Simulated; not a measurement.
# Bilayer T-SnBr2: surface electronic structure, part 3 of 4

How far below the vacuum do the levels of bilayer T-SnBr2 lie, and where along the normal do they sit?

DFT, PBEsol, plane-wave PAW, default files, scalar-relativistic (the session's first sound run).

So far, ionisation potential, upper face (eV): step 2 (relaxation) 6.15; step 3 (bands by layer) 6.15.

### Step 4. With spin–orbit coupling

This step: DFT, PBEsol, plane-wave PAW, default files, with spin-orbit coupling.

Spin–orbit coupling splits and shifts levels of heavy atoms, so the bands are solved again with spinors.

input.yaml reads:

```yaml
crystal:
  lattice:
    - [4.3298098378, 0.0, 0.0]
    - [-2.1649049189, 3.7497253131, 0.0]
    - [0.0, 0.0, 24.9055074935]
  atoms:
    - { symbol: Br, position: [0.3333333333, 0.6666666667, 0.6841316997] }
    - { symbol: Sn, position: [0.0, 0.0, 0.6191192285] }
    - { symbol: Br, position: [0.6666666667, 0.3333333333, 0.5543034954] }
    - { symbol: Br, position: [0.3333333333, 0.6666666667, 0.4456965046] }
    - { symbol: Sn, position: [0.0, 0.0, 0.3808807715] }
    - { symbol: Br, position: [0.6666666667, 0.3333333333, 0.3158683003] }
kpoints:
  mp_grid: { grid: [6, 6, 1] }
  band_path:
    path:
      - [0.3333333333333, 0.3333333333333, 0.0]
      - [0.0, 0.0, 0.0]
      - [0.5, 0.0, 0.0]
      - [0.3333333333333, 0.3333333333333, 0.0]
    npoints: 20
scf:
  occupations: { method: fermi_dirac, width: 0.02 }
  n_extra_bands: 16
hamiltonian:
  xc: pbesol
  pseudopotentials: { kind: paw_fr }
output:
  forces: true
  write_potential: true
  volumetric_format: []
  fatbands: true
magnetization:
  noncollinear: true
  spin_orbit: true
```

The run is started by

```
$ dft run input.yaml --threads 2 --pin off --max-ram 4096MiB --backend cpu --events-out ev --progress --plain --runs-dir out
```

Numbers of over 12 decimals in the logs are rounded to 6 here.

Log:

```text
[...]
non-collinear run that drives no moment, with spin-orbit: no starting moment large enough to seed its density (crystal.atoms[].spin), no starting occupations that ask for one, no magnetisation constraint and no magnetic field, so the semilocal B_xc is pinned to zero
Crystal: 6 atoms, lattice volume = 404.356 Å³
Basis set: ecut = 420 eV, 7937 PW (Γ), exchange–correlation on 60×60×360 points (8 copies of the dense FFT grid, shifted against one another)
Bands: 72, of which v1, the nominal top of the filled ones, is band 56 counted from 1 (55 counted from 0)
Symmetry: 12 space group operations + 12 with time reversal
[...]
k-points: 7 of 36
Projection manifold: j_resolved (fully-relativistic pseudo-atomic orbitals)
[...]
SCF iter   1: F=—  HF=-22855.882271 eV  |F-HF|=—  |Δ(HF+E_count)|=         —  Δρ=1.38e-2  dr2=1.89e0  dr2_m=0.00e0 (ungated)  ethr=3.10e-3  |M|=0.00e0 ∫|m|=0.00e0 μB  |m|>n=0.0e0 m-floor=0.0e0 τ_xc=0.0e0  β_m=0.30  ⟨swp⟩=7.9  Hψ=1239  notcnv=0  defer=18
[...]
spin=Noncollinear: Resta preconditioning applied to the charge; magnetization (m_x, m_y, m_z) channels mix plain (no charge-response kernel on spin).
SCF iter   2: F=—  HF=-22855.449896 eV  |F-HF|=—  |Δ(HF+E_count)|=   4.32e-1  Δρ=7.83e-3  dr2=5.12e-1  dr2_m=0.00e0 (ungated)  ethr=3.10e-3  |M|=0.00e0 ∫|m|=0.00e0 μB  |m|>n=0.0e0 m-floor=0.0e0 τ_xc=0.0e0  β_m=0.46  ⟨swp⟩=2.0  Hψ=310  notcnv=0  defer=78
[...]
SCF iter   8: F=-22855.348312 eV  HF=-22855.348312 eV  |F-HF|=8.67e-8  |Δ(HF+E_count)|=   3.55e-6  Δρ=4.79e-6  dr2=8.82e-8  dr2_m=0.00e0 (ungated)  ethr=1.79e-10  |M|=0.00e0 ∫|m|=0.00e0 μB  |m|>n=0.0e0 m-floor=0.0e0 τ_xc=0.0e0  ⟨swp⟩=22.3  Hψ=2552  notcnv=0
SCF 1 converged in 8 iterations: F = -22855.348312 eV  dr2 = 8.82e-8
[...]
SCF converged after 8 iterations
Magnetization: |M| = 0.0000 μB,  M = (+0.0000, +0.0000, +0.0000) μB
Absolute magnetization: 0.0000 μB (∫|m|)
  site 0: m = (+0.0000, +0.0000, +0.0000) μB, |m| = 0.0000 μB  (R = 1.23 Å)
  site 1: m = (+0.0000, +0.0000, +0.0000) μB, |m| = 0.0000 μB  (R = 1.23 Å)
  site 2: m = (+0.0000, +0.0000, +0.0000) μB, |m| = 0.0000 μB  (R = 1.23 Å)
  site 3: m = (+0.0000, +0.0000, +0.0000) μB, |m| = 0.0000 μB  (R = 1.23 Å)
  site 4: m = (+0.0000, +0.0000, +0.0000) μB, |m| = 0.0000 μB  (R = 1.23 Å)
  site 5: m = (+0.0000, +0.0000, +0.0000) μB, |m| = 0.0000 μB  (R = 1.23 Å)
Free energy (F): -22855.348312 eV
[...]
Internal energy: -22855.348312 eV  (E = F + TS)
E sigma→0 (E₀):  -22855.348312 eV
Fermi energy:    -0.350699 eV
[...]
--- Forces (eV/Å), atoms counted from 1 ---
  atom   1  Br     0.00000000     0.00000000     0.05416651
  atom   2  Sn    -0.00000000    -0.00000000     0.04286230
  atom   3  Br     0.00000000    -0.00000000     0.02898856
  atom   4  Br     0.00000000     0.00000000    -0.02898856
  atom   5  Sn     0.00000000     0.00000000    -0.04286230
  atom   6  Br     0.00000000    -0.00000000    -0.05416651
  max |Σ_I F_I| component: 8.36e-17 eV/Å
--- Band table (eV; the first three rows and the last of 7) ---
  k-point 0: bands = [... 52 lower, -2.2208, -2.2208, -1.5534, -1.5534, 0.4701, 0.4701, 0.6541, 0.6541, ... 12 higher]
  k-point 1: bands = [... 52 lower, -1.6676, -1.6676, -1.5089, -1.5089, 1.0579, 1.0579, 1.2362, 1.2362, ... 12 higher]
  k-point 2: bands = [... 52 lower, -1.8067, -1.8067, -1.4599, -1.4599, 1.3462, 1.3462, 1.6423, 1.6423, ... 12 higher]
  k-point 6: bands = [... 52 lower, -1.5694, -1.5694, -1.1854, -1.1854, 2.2976, 2.2976, 2.5668, 2.5668, ... 12 higher]
```

Run time: 6.9 min. Hardware: 2 threads of Arm Neoverse V1, shared host; peak memory 2.1 GiB; 14 min of CPU time.

Numbers from this step:

```yaml
free_energy: -22855.3483 eV
fermi_energy: -0.3507 eV
gap_on_the_k_mesh: 1.655 eV
gap_on_the_path: 1.655 eV
least_direct_gap_on_the_path: 2.023 eV
valence_top_on_path: 0 eV
ionisation_potential_upper_face: 6.135 eV
upper_vacuum_level_less_the_lowest_empty_level_kohn_sham_affinity: 4.480 eV
ionisation_potential_lower_face: 6.135 eV
```

The electronic bands at the labelled points (eV, zero at the valence-band maximum; v1 is the highest filled band, c1 the lowest empty one):

| point | v4 | v3 | v2 | v1 | c1 | c2 | c3 | c4 |
| --- | --- | --- | --- | --- | --- | --- | --- | --- |
| K | -0.38 | -0.38 | 0.00 | 0.00 | 3.48 | 3.48 | 3.75 | 3.75 |
| halfway | -0.32 | -0.32 | -0.25 | -0.25 | 2.88 | 2.88 | 3.00 | 3.00 |
| Γ | -1.03 | -1.03 | -0.37 | -0.37 | 1.66 | 1.66 | 1.84 | 1.84 |
| halfway | -0.54 | -0.54 | -0.20 | -0.20 | 2.42 | 2.42 | 2.71 | 2.71 |
| M | -0.64 | -0.64 | -0.52 | -0.52 | 2.67 | 2.67 | 2.85 | 2.85 |
| halfway | -0.40 | -0.40 | -0.28 | -0.28 | 3.18 | 3.18 | 3.25 | 3.25 |
| K | -0.38 | -0.38 | 0.00 | 0.00 | 3.48 | 3.48 | 3.75 | 3.75 |

The two runs compared:

```csv
quantity,this run,base run,difference
"ionisation potential, upper face (eV)",6.1351,6.1501,-0.0150
upper vacuum level less the lowest empty level (Kohn–Sham affinity) (eV),4.4796,4.4406,0.0390
gap on the k-mesh (eV),1.6555,1.7095,-0.0540
```

One result that differs is the gap on the k-mesh, 1.66 eV against 1.71 eV.

### Step 5. A slab without images along the normal

This step: DFT, PBEsol, plane-wave PAW, default files, scalar-relativistic.

Cutting the Coulomb interaction along the normal removes the images by another route.

input.yaml reads:

```yaml
crystal:
  lattice:
    - [4.3298098378, 0.0, 0.0]
    - [-2.1649049189, 3.7497253131, 0.0]
    - [0.0, 0.0, 24.9055074935]
  atoms:
    - { symbol: Br, position: [0.3333333333, 0.6666666667, 0.6841316997] }
    - { symbol: Sn, position: [0.0, 0.0, 0.6191192285] }
    - { symbol: Br, position: [0.6666666667, 0.3333333333, 0.5543034954] }
    - { symbol: Br, position: [0.3333333333, 0.6666666667, 0.4456965046] }
    - { symbol: Sn, position: [0.0, 0.0, 0.3808807715] }
    - { symbol: Br, position: [0.6666666667, 0.3333333333, 0.3158683003] }
  periodic: [true, true, false]
kpoints:
  mp_grid: { grid: [6, 6, 1] }
scf:
  occupations: { method: fermi_dirac, width: 0.02 }
  n_extra_bands: 8
hamiltonian:
  xc: pbesol
  pseudopotentials: { kind: paw }
output:
  forces: true
  write_potential: true
  volumetric_format: []
  dos:
    projected: true
    de: 0.05
    e_range: [-30, 12]
    method: { smearing: { sigma: 0.12, scheme: gaussian } }
```

Log:

```text
Warning: crystal.periodic: the lattice vector that does not repeat stood 0.000° off the slab's normal, 24.906 Å along it as the deck builds it. The run solves the slab on a vector along the normal, 42.144 Å long, with every atom where it was (on the deck's vector they left 15.73 Å outside them, and the widest stretch free of ions among them is 2.70 Å). A fractional position that the run reports is one of the run's ce [...]
crystal.periodic: the lattice vector that does not repeat stood 0.000° off the slab's normal, 24.906 Å along it as the deck builds it. The run solves the slab on a vector along the normal, 42.144 Å long, with every atom where it was (on the deck's vector they left 15.73 Å outside them, and the widest stretch free of ions among them is 2.70 Å). A fractional position that the run reports is one of the run's cell, which [...]
[...]
Crystal: 6 atoms, lattice volume = 684.226 Å³
Basis set: ecut = 420 eV, 13395 PW (Γ), exchange–correlation on 60×60×576 points (8 copies of the dense FFT grid, shifted against one another)
Bands: 36, of which v1, the nominal top of the filled ones, is band 28 counted from 1 (27 counted from 0)
Symmetry: 12 space group operations
[...]
k-points: 7 of 36
[...]
SCF iter   1: F=—  HF=-22849.796331 eV  |F-HF|=—  |Δ(HF+E_count)|=         —  Δρ=1.27e-3  dr2=3.02e-2  ethr=1.77e-3  ⟨swp⟩=17.1  Hψ=1879  notcnv=0
[...]
SCF iter   7: F=-22849.788053 eV  HF=-22849.788053 eV  |F-HF|=6.61e-8  |Δ(HF+E_count)|=   2.01e-7  Δρ=2.73e-6  dr2=6.42e-8  ethr=1.79e-10  ⟨swp⟩=24.0  Hψ=2954  notcnv=0
SCF 1 converged in 7 iterations: F = -22849.788053 eV  dr2 = 6.42e-8
[...]
SCF converged after 7 iterations
Free energy (F): -22849.788053 eV
[...]
Internal energy: -22849.788053 eV  (E = F + TS)
E sigma→0 (E₀):  -22849.788053 eV
Fermi energy:    -5.288593 eV
[...]
--- Forces (eV/Å), atoms counted from 1 ---
  atom   1  Br     0.00000000    -0.00000000     0.05013867
  atom   2  Sn     0.00000000     0.00000000     0.04280266
  atom   3  Br    -0.00000000     0.00000000     0.03415588
  atom   4  Br    -0.00000000    -0.00000000    -0.03415588
  atom   5  Sn    -0.00000000    -0.00000000    -0.04280266
  atom   6  Br     0.00000000     0.00000000    -0.05013867
  max |Σ_I F_I| component: 3.69e-17 eV/Å
--- Band table (eV; the first three rows and the last of 7) ---
  k-point 0: bands = [... 24 lower, -7.9633, -7.7808, -7.2113, -6.5347, -4.4407, -4.2499, -2.8729, -2.8729, ... 4 higher]
  k-point 1: bands = [... 24 lower, -7.8478, -7.6466, -6.6432, -6.4839, -3.8434, -3.6550, -2.9841, -2.6952, ... 4 higher]
  k-point 2: bands = [... 24 lower, -7.8477, -7.8098, -6.7844, -6.4352, -3.5704, -3.2682, -2.2446, -2.1486, ... 4 higher]
  k-point 6: bands = [... 24 lower, -7.7766, -7.7766, -6.5344, -6.1503, -2.4954, -2.4954, -2.0628, -2.0628, ... 4 higher]
```

Wall time 9.8 s (2 threads); peak memory 0.84 GiB.

Numbers from this step:

| Item | Value |
| --- | --- |
| free energy | -22849.7881 eV |
| Fermi energy | -5.289 eV |
| gap on the k-mesh | 1.710 eV |
| ionisation potential, upper face | 6.150 eV |
| upper vacuum level less the lowest empty level (Kohn–Sham affinity) | 4.441 eV |
| ionisation potential, lower face | 6.150 eV |

The planar mean, electrostatic potential oscillates, so the rows of the table below give means over windows of 1 Å about each position, cut where the curve ends. Its maxima inside the range that stand out by 2 % of the span (Å: eV): 9.5: 0.572, 12.4: 5.20, 15.4: 0.543. Its minima: 7.9: -5.50, 11.0: -5.51, 13.9: -5.55, 17.0: -5.51.

From the valence-band maximum. The planar mean, electrostatic potential by z; means over each step:

z (Å), planar mean, electrostatic potential (eV) and a bar from the least value:
```
        0       6.15 ##############################
        1       6.15 ##############################
        2       6.15 ##############################
        3       6.15 ##############################
        4       6.15 ##############################
        5       6.14 ##############################
        6       6.01 ##############################
        7       2.87 #####################
        8      -4.32 
        9      -0.82 ##########
       10      -0.95 ##########
       11      -4.36 
       12       2.95 #####################
       13       2.20 ###################
       14      -4.31 
       15      -0.68 ###########
       16      -1.12 #########
       17      -4.25 
       18       3.60 #######################
       19       6.04 ##############################
       20       6.15 ##############################
       21       6.15 ##############################
       22       6.15 ##############################
       23       6.15 ##############################
       24       6.15 ##############################
       25       6.15 ##############################
       26       6.15 ##############################
       27       6.15 ##############################
       28       6.15 ##############################
       29       6.15 ##############################
       30       6.15 ##############################
       31       6.15 ##############################
       32       6.15 ##############################
       33       6.15 ##############################
       34       6.15 ##############################
       35       6.15 ##############################
       36       6.15 ##############################
       37       6.15 ##############################
       38       6.15 ##############################
       39       6.15 ##############################
       40       6.15 ##############################
       41       6.15 ##############################
```

The two runs compared:

```
                                                                quantity  this run  base run  difference
                                   ionisation potential, upper face (eV)    6.1503    6.1501      2.0e-4
upper vacuum level less the lowest empty level (Kohn–Sham affinity) (eV)    4.4407    4.4406      1.0e-4
                                                  gap on the k-mesh (eV)    1.7096    1.7095      1.7e-5
```

The ionisation potential, upper vacuum level less the lowest empty level (Kohn–Sham affinity) and gap on the k-mesh move by 0.00 eV at most against the base run, and the converged energy is the same to the last digits.

### Step 6. Constant-energy maps

Analysers record intensity over the zone at fixed energy, so the same weights are taken on a square grid of wave vectors.

Edit input.yaml of step 5 so:

```diff
@@ -12,3 +12,2 @@
     - { symbol: Br, position: [0.6666666667, 0.3333333333, 0.3158683003] }
-  periodic: [true, true, false]
 kpoints:
@@ -25,6 +24,18 @@
   volumetric_format: []
-  dos:
-    projected: true
-    de: 0.05
-    e_range: [-30, 12]
-    method: { smearing: { sigma: 0.12, scheme: gaussian } }
+  eigenstates:
+    kpoints:
+      - [0.284014, -0.262069, 0.0]
+      - [0.3735123, -0.3068182, 0.0]
+      - [0.4630105, -0.3515673, 0.0]
+      - [-0.4474912, -0.3963164, 0.0]
+      - [-0.357993, -0.4410655, 0.0]
+      - [-0.2684947, -0.4858147, 0.0]
+      # [... 73 more points ...]
+      - [-0.0894982, 0.0447491, 0.0]
+      - [0.0, 0.0, 0.0]
+    e_range: [-3.0, 1.5]
+    unfold:
+      supercell_matrix: [[1, 0, 0], [0, 1, 0], [0, 0, 1]]
+      layers:
+        axis: 3
+        edges: [0.140531, 0.401887, 0.449626, 0.550374, 0.598113, 0.859469]
```

Log:

```text
[...]
Crystal: 6 atoms, lattice volume = 404.356 Å³
Basis set: ecut = 420 eV, 7937 PW (Γ), exchange–correlation on 60×60×360 points (8 copies of the dense FFT grid, shifted against one another)
Bands: 36, of which v1, the nominal top of the filled ones, is band 28 counted from 1 (27 counted from 0)
Symmetry: 12 space group operations
[...]
k-points: 7 of 36
[...]
SCF iter   1: F=—  HF=-22849.792630 eV  |F-HF|=—  |Δ(HF+E_count)|=         —  Δρ=1.59e-3  dr2=2.82e-2  ethr=1.77e-3  ⟨swp⟩=10.3  Hψ=1349  notcnv=0
[...]
SCF iter   7: F=-22849.788057 eV  HF=-22849.788057 eV  |F-HF|=1.91e-8  |Δ(HF+E_count)|=   1.56e-6  Δρ=2.47e-6  dr2=2.67e-8  ethr=1.79e-10  ⟨swp⟩=16.9  Hψ=2265  notcnv=0
SCF 1 converged in 7 iterations: F = -22849.788057 eV  dr2 = 2.67e-8
[...]
SCF converged after 7 iterations
Free energy (F): -22849.788057 eV
[...]
Internal energy: -22849.788057 eV  (E = F + TS)
E sigma→0 (E₀):  -22849.788057 eV
Fermi energy:    -0.335483 eV
[...]
--- Forces (eV/Å), atoms counted from 1 ---
  atom   1  Br    -0.00000000     0.00000000     0.05014871
  atom   2  Sn    -0.00000000    -0.00000000     0.04280017
  atom   3  Br     0.00000000    -0.00000000     0.03419692
  atom   4  Br     0.00000000     0.00000000    -0.03419692
  atom   5  Sn     0.00000000     0.00000000    -0.04280017
  atom   6  Br     0.00000000    -0.00000000    -0.05014871
  max |Σ_I F_I| component: 1.85e-17 eV/Å
--- Band table (eV; the first three rows and the last of 7) ---
  k-point 0: bands = [... 24 lower, -3.0102, -2.8277, -2.2582, -1.5816, 0.5124, 0.7031, 2.0802, 2.0802, ... 4 higher]
  k-point 1: bands = [... 24 lower, -2.8946, -2.6935, -1.6901, -1.5308, 1.1097, 1.2981, 1.9690, 2.2579, ... 4 higher]
  k-point 2: bands = [... 24 lower, -2.8946, -2.8566, -1.8313, -1.4821, 1.3827, 1.6849, 2.7085, 2.8045, ... 4 higher]
  k-point 6: bands = [... 24 lower, -2.8234, -2.8234, -1.5813, -1.1972, 2.4577, 2.4577, 2.8903, 2.8903, ... 4 higher]
```

Elapsed: 35 s, on 2 threads; peak memory 0.93 GiB; 69 s of CPU time.

Numbers from this step:

```yaml
fermi_energy: -0.3355 eV
```

[end of part 3 of 4]

[Logs are printed without paths, hosts, clocks, repeated set-up lines and the standing remarks that a program may print on its own settings, such as how far it seeks lower states.]

[Hosts, paths, dates, database ids (printed as entryN), source tags and the programs' standing remarks are cut or masked in the printed files.]

[Maps of the electrostatic potential energy from the program leave out the sawtooth potential of an applied field or a dipole correction, so their vacuum need not be flat; work functions include it.]
